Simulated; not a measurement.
# AlPO₄ (P3_121):H_i (+1), one setting at a time

Aim: to see which settings move the highest mode of the displaced atoms of H_i in AlPO₄ (P3_121) at charge +1, by how much and at what price.

Plane-wave PAW DFT at the zone centre of each supercell. After a relaxation a few atoms at the defect (those nearest to its light atom or its centre) are displaced, the others held, and the harmonic modes are solved. Times come from shared hosts of several kinds and count the displaced-atom runs alone. These are calculated values, not measurements.

Starting site of the defect: antibonding, by O. In the base set-up the atom that carries the highest mode (H) ends with O at 1.09, O at 1.46, P at 2.32, Al at 2.47, O at 2.50, P at 2.51 and O at 2.55 Å as nearest neighbours. The structures are local minima reached from one kind of start; other sites or distortions can lie lower, and none is compared here.

## Step 1: Size of the cell

Images of the defect overlap, and the zone centre samples the host's bands coarsely; both fade as cells grow, though unevenly, since the sampling depends on the cell's shape. All at LDA, 420 eV.

| host atoms (repeat) | highest modes (cm⁻¹) | highest lies on | atoms displaced | wall time × threads | note |
| --- | --- | --- | --- | --- | --- |
| 54 (8.5 Å) | 2193, 1328, 1028 | H55, share 0.92 | 5 | 69 s × 4 |  |
| 72 (9.8 Å) | 1977, 1347, 1186 | H73, share 0.90 | 8 | 2.3 min × 4 |  |
| 108 (9.8 Å) | 2121, 1339, 1185 | H109, share 0.91 | 8 | 5.6 min × 4 |  |
| 162 (10.8 Å) | 2150, 1335, 1190 | H163, share 0.91 | 8 | 14 min × 4 |  |
| 216 (10.8 Å) | 2180, 1334, 1188 | H217, share 0.91 | 8 | 48 min × 4 |  |

Over cells of 54 to 216 atoms the highest mode of the displaced atoms lies between 1977 and 2193 cm⁻¹, ends at 2180 and is still moving by 30 cm⁻¹ between the last two steps. It doesn't move in one direction.

## Step 2: Plane-wave cutoff

The host’s cell is kept, and all else is run anew at each cutoff; differences of energies settle sooner than total energies. 72 host atoms, LDA.

| cutoff (eV) | highest modes (cm⁻¹) | highest lies on | atoms displaced | wall time × threads | note |
| --- | --- | --- | --- | --- | --- |
| 420 | 1977, 1347, 1186 | H73, share 0.90 | 8 | 2.3 min × 4 |  |
| 520 | 1998, 1347, 1186 | H73, share 0.90 | 8 | 8 min × 4 |  |
| 700 | 1994, 1347, 1186 | H73, share 0.90 | 8 | 2.9 min × 4 |  |

Against the cutoff it is within about 10 cm⁻¹ of the last value from 520 eV on. The lowest cutoff compared, 420 eV, is off by 17 cm⁻¹.

## Step 3: Number of displaced atoms

A local mode needs only the atoms that take part in it. 72 host atoms, LDA.

| asked for | highest modes (cm⁻¹) | highest lies on | atoms displaced | wall time × threads | note |
| --- | --- | --- | --- | --- | --- |
| 1 | 1881, 1309, 1047 | H73, share 1.00 | 1 | 60 s × 4 |  |
| 2 | 1952, 1338, 1058 | H73, share 0.92 | 2 | 1.8 min × 4 |  |
| 4 | 1966, 1345, 1083 | H73, share 0.91 | 4 | 3.5 min × 4 |  |
| 8 | 1977, 1347, 1186 | H73, share 0.90 | 8 | 6.8 min × 4 |  |
| 14 | 1980, 1349, 1223 | H73, share 0.89 | 14 | 12 min × 4 |  |

Against the number of displaced atoms the highest mode is within about 10 cm⁻¹ of the last value from 8 atoms on. The lower modes can settle later.

## Step 4: Summary of results

| Property | Result |
| --- | --- |
| highest mode of the displaced atoms, largest cell compared (216 atoms, LDA) | 2180 cm⁻¹ |
| spread over the cutoffs | 21 cm⁻¹ |

Among the rows shown, the highest mode of the displaced atoms spans, largest first: the cell (size and shape) (216 cm⁻¹), the number of displaced atoms (100 cm⁻¹) and the cutoff (21 cm⁻¹). Each range rests on a few rows, one of which can set it, so near ranges are not ranked by this. Harmonic modes with the far atoms held. The modes aren't set against the host's spectrum here; a mode inside it is discrete only because the far atoms are held. The number of displaced atoms differs between some rows, which moves the lower modes more than the highest. 2 more set-ups of this series ran and are not shown (cutoff 280, cutoff 340): failed, did not pass the tests of state used here, repeated a row, stood alone in its kind, or finished and is held back. With them the ranges can be wider and the order can change.

Wall times in the study that this comes from, which may hold more runs than are used here, on shared hosts:

| run | level | formula | atoms | charge | k-mesh | cutoff | hardware | runs | wall time |
| --- | --- | --- | --- | --- | --- | --- | --- | --- | --- |
| SCF | LDA | AlPO4; Al12P12HO48 | 18 to 73 | 0 to +1 | 1×1×1 to 7×7×3 | 700 eV | 4 threads of AMD EPYC 9R45 (Zen 5) | 3 | 3.5 to 7.7 s each |
| relaxation of atoms | LDA | AlPO4; Al12P12HO48 | 18 to 73 | 0 to +1 | 1×1×1 to 2×2×1 | 700 eV | 4 threads of AMD EPYC 9R45 (Zen 5) | 4 | 1.7 to 74 s each |
| write-host-input (post-processing) | LDA | AlPO4 | 18 | 0 | – | – | 4 threads of AMD EPYC 9R45 (Zen 5) | 2 | 0.22 to 0.25 s each |
| SCF | LDA, spin-polarised | Al12P12HO48 | 73 | 0 | 1×1×1 | 700 eV | 4 threads of AMD EPYC 9R45 (Zen 5) | 1 | 13 s |
| SCF and bands | LDA | AlPO4 | 18 | 0 | 2×2×1 | 700 eV | 4 threads of AMD EPYC 9R45 (Zen 5) | 1 | 27 s |
| place-levels (post-processing) | LDA | Al12P12HO48 | 73 | 0 | – | – | 4 threads of AMD EPYC 9R45 (Zen 5) | 1 | 0.11 s |
| phonons of some atoms, from a saved state | LDA | Al12P12HO48 | 73 | +1 | 1×1×1 | 700 eV | 4 threads of AMD EPYC 9R45 (Zen 5) | 1 | 2.9 min |
| DFPT phonons | PBEsol | AlPO4 | 18 | 0 | 6×6×3 | 420 eV | 4 threads of Intel Xeon 6975P-C (Granite Rapids) | 1 | 3.9 min |
| cell relaxation | LDA | AlPO4 | 18 | 0 | 7×7×3 | 420 eV | 4 threads of Arm Neoverse N1 | 1 | 1.7 min |
| SCF | LDA | AlPO4; Al12P12HO48 | 18 to 73 | 0 to +1 | 1×1×1 to 7×7×3 | 420 eV | 4 threads of Arm Neoverse N1 | 3 | 7.9 to 18 s each |
| relaxation of atoms | LDA | AlPO4; Al12P12HO48 | 18 to 73 | 0 to +1 | 1×1×1 to 2×2×1 | 420 eV | 4 threads of Arm Neoverse N1 | 4 | 3.3 s to 2.8 min each |
| write-host-input (post-processing) | LDA | AlPO4 | 18 | 0 | – | – | 4 threads of Arm Neoverse N1 | 2 | 0.55 to 0.61 s each |
| SCF | LDA, spin-polarised | Al12P12HO48 | 73 | 0 | 1×1×1 | 420 eV | 4 threads of Arm Neoverse N1 | 1 | 32 s |
| SCF and bands | LDA | AlPO4 | 18 | 0 | 2×2×1 | 420 eV | 4 threads of Arm Neoverse N1 | 1 | 85 s |
| place-levels (post-processing) | LDA | Al12P12HO48 | 73 | 0 | – | – | 4 threads of Arm Neoverse N1 | 1 | 0.23 s |
| DFPT phonons | LDA | AlPO4 | 18 | 0 | 5×5×2 | 420 eV | 4 threads of Arm Neoverse N1 | 1 | 6.9 min |
| phonons of some atoms, from a saved state | LDA | Al12P12HO48 | 73 | +1 | 1×1×1 | 420 eV | 4 threads of Arm Neoverse N1 | 5 | 60 s to 12 min each |
| SCF | LDA | AlPO4; Al12P12HO48 | 18 to 73 | 0 to +1 | 1×1×1 to 7×7×3 | 520 eV | 4 threads of AMD EPYC 7R43 (Zen 3) | 4 | 12 to 24 s each |
| relaxation of atoms | LDA | AlPO4; Al12P12HO48 | various | 0 to +1 | 1×1×1 | 520 eV | 4 threads of AMD EPYC 7R43 (Zen 3) | 4 | 31 s to 3.6 min each |
| write-host-input (post-processing) | LDA | AlPO4 | 18 | 0 | – | – | 4 threads of AMD EPYC 7R43 (Zen 3) | 2 | 0.52 to 0.68 s each |
| SCF | LDA, spin-polarised | Al12P12HO48 | 73 | 0 | 1×1×1 | 520 eV | 4 threads of AMD EPYC 7R43 (Zen 3) | 1 | 42 s |
| SCF and bands | LDA | AlPO4 | 18 | 0 | 7×7×3 | 520 eV | 4 threads of AMD EPYC 7R43 (Zen 3) | 1 | 1.9 min |
| place-levels (post-processing) | LDA | Al12P12HO48 | 73 | 0 | – | – | 4 threads of AMD EPYC 7R43 (Zen 3) | 1 | 0.42 s |
| phonons of some atoms, from a saved state | LDA | Al12P12HO48 | 73 | +1 | 1×1×1 | 520 eV | 4 threads of AMD EPYC 7R43 (Zen 3) | 1 | 8 min |
| SCF | LDA | AlPO4; Al36P36HO144 | 18 to 217 | 0 to +1 | 1×1×1 to 7×7×3 | 420 eV | 4 threads of Arm Neoverse V2 | 4 | 5.3 s to 1.9 min each |
| relaxation of atoms | LDA | AlPO4; Al36P36HO144 | 108 to 217 | 0 to +1 | 1×1×1 to 1×2×1 | 420 eV | 4 threads of Arm Neoverse V2 | 4 | 50 s to 18 min each |
| write-host-input (post-processing) | LDA | AlPO4 | 18 | 0 | – | – | 4 threads of Arm Neoverse V2 | 2 | 0.42 to 0.44 s each |
| SCF | LDA, spin-polarised | Al36P36HO144 | 217 | 0 | 1×1×1 | 420 eV | 4 threads of Arm Neoverse V2 | 1 | 3.6 min |
| SCF and bands | LDA | AlPO4 | 18 | 0 | 7×7×3 | 420 eV | 4 threads of Arm Neoverse V2 | 1 | 50 s |
| place-levels (post-processing) | LDA | Al36P36HO144 | 217 | 0 | – | – | 4 threads of Arm Neoverse V2 | 1 | 0.28 s |
| DFPT phonons | LDA | AlPO4 | 18 | 0 | 5×5×2 | 420 eV | 4 threads of Arm Neoverse V2 | 1 | 3.4 min |
| phonons of some atoms, from a saved state | LDA | Al36P36HO144 | 217 | +1 | 1×1×1 | 420 eV | 4 threads of Arm Neoverse V2 | 1 | 48 min |
| SCF | LDA | AlPO4; Al27P27HO108; Al12P12HO48 | 18 to 163 | 0 to +1 | 1×1×1 to 7×7×3 | 420 eV | 4 threads of Intel Xeon Platinum 8488C (Sapphire Rapids) | 5 | 3.7 to 41 s each |
| relaxation of atoms | LDA | AlPO4; Al27P27HO108; Al12P12HO48 | various | 0 to +1 | 1×1×1 to 2×2×1 | 420 eV | 4 threads of Intel Xeon Platinum 8488C (Sapphire Rapids) | 6 | 1.5 s to 6.1 min each |
| SCF | LDA, spin-polarised | Al27P27HO108; Al12P12HO48 | 73 to 163 | 0 | 1×1×1 | 420 eV | 4 threads of Intel Xeon Platinum 8488C (Sapphire Rapids) | 2 | 12 to 85 s each |
| write-host-input (post-processing) | LDA | AlPO4 | 18 | 0 | – | – | 4 threads of Intel Xeon Platinum 8488C (Sapphire Rapids) | 3 | 0.31 to 0.43 s each |
| SCF and bands | LDA | AlPO4 | 18 | 0 | 2×2×1 to 7×7×3 | 420 eV | 4 threads of Intel Xeon Platinum 8488C (Sapphire Rapids) | 2 | 25 to 36 s each |
| place-levels (post-processing) | LDA | Al27P27HO108; Al12P12HO48 | 73 to 163 | 0 | – | – | 4 threads of Intel Xeon Platinum 8488C (Sapphire Rapids) | 2 | 0.13 to 0.27 s each |
| phonons of some atoms, from a saved state | LDA | Al27P27HO108; Al12P12HO48 | 73 to 163 | +1 | 1×1×1 | 420 eV | 4 threads of Intel Xeon Platinum 8488C (Sapphire Rapids) | 2 | 2.3 to 14 min each |
| SCF | LDA | AlPO4; Al9P9HO36 | 18 to 55 | 0 to +1 | 1×1×1 to 7×7×3 | 420 eV | 4 threads of Intel Xeon Platinum 8259CL at 2.50GHz (Skylake/Cascade Lake) | 4 | 2.7 to 5.5 s each |
| relaxation of atoms | LDA | AlPO4; Al9P9HO36 | 54 to 55 | 0 to +1 | 1×1×1 | 420 eV | 4 threads of Intel Xeon Platinum 8259CL at 2.50GHz (Skylake/Cascade Lake) | 4 | 9.8 to 62 s each |
| write-host-input (post-processing) | LDA | AlPO4 | 18 | 0 | – | – | 4 threads of Intel Xeon Platinum 8259CL at 2.50GHz (Skylake/Cascade Lake) | 2 | 0.48 to 0.56 s each |
| SCF | LDA, spin-polarised | Al9P9HO36 | 55 | 0 | 1×1×1 | 420 eV | 4 threads of Intel Xeon Platinum 8259CL at 2.50GHz (Skylake/Cascade Lake) | 1 | 9 s |
| SCF and bands | LDA | AlPO4 | 18 | 0 | 7×7×3 | 420 eV | 4 threads of Intel Xeon Platinum 8259CL at 2.50GHz (Skylake/Cascade Lake) | 1 | 39 s |
| place-levels (post-processing) | LDA | Al9P9HO36 | 55 | 0 | – | – | 4 threads of Intel Xeon Platinum 8259CL at 2.50GHz (Skylake/Cascade Lake) | 1 | 0.22 s |
| phonons of some atoms, from a saved state | LDA | Al9P9HO36 | 55 | +1 | 1×1×1 | 420 eV | 4 threads of Intel Xeon Platinum 8259CL at 2.50GHz (Skylake/Cascade Lake) | 1 | 69 s |
| SCF | LDA | AlPO4; Al18P18HO72 | 18 to 109 | 0 to +1 | 1×1×1 to 7×7×3 | 420 eV | 4 threads of AMD EPYC 9R14 (Zen 4) | 4 | 3.4 to 17 s each |
| relaxation of atoms | LDA | AlPO4; Al18P18HO72 | 54 to 109 | 0 to +1 | 1×1×1 to 2×1×1 | 420 eV | 4 threads of AMD EPYC 9R14 (Zen 4) | 4 | 7.5 s to 2.3 min each |
| write-host-input (post-processing) | LDA | AlPO4 | 18 | 0 | – | – | 4 threads of AMD EPYC 9R14 (Zen 4) | 2 | 0.33 to 0.39 s each |
| SCF | LDA, spin-polarised | Al18P18HO72 | 109 | 0 | 1×1×1 | 420 eV | 4 threads of AMD EPYC 9R14 (Zen 4) | 1 | 27 s |
| SCF and bands | LDA | AlPO4 | 18 | 0 | 7×7×3 | 420 eV | 4 threads of AMD EPYC 9R14 (Zen 4) | 1 | 32 s |
| place-levels (post-processing) | LDA | Al18P18HO72 | 109 | 0 | – | – | 4 threads of AMD EPYC 9R14 (Zen 4) | 1 | 0.19 s |
| phonons of some atoms, from a saved state | LDA | Al18P18HO72 | 109 | +1 | 1×1×1 | 420 eV | 4 threads of AMD EPYC 9R14 (Zen 4) | 1 | 5.6 min |
| DFPT phonons | LDA | AlPO4 | 18 | 0 | 5×5×2 | 420 eV | 4 threads of Intel Xeon Platinum 8488C (Sapphire Rapids) | 1 | 2.3 min |

Each time is that of one step. Some steps read the files of earlier runs, which need not all be listed here.

[Hosts, paths, dates, database ids (printed as entryN), source tags and the programs' standing remarks are cut or masked in the printed files.]
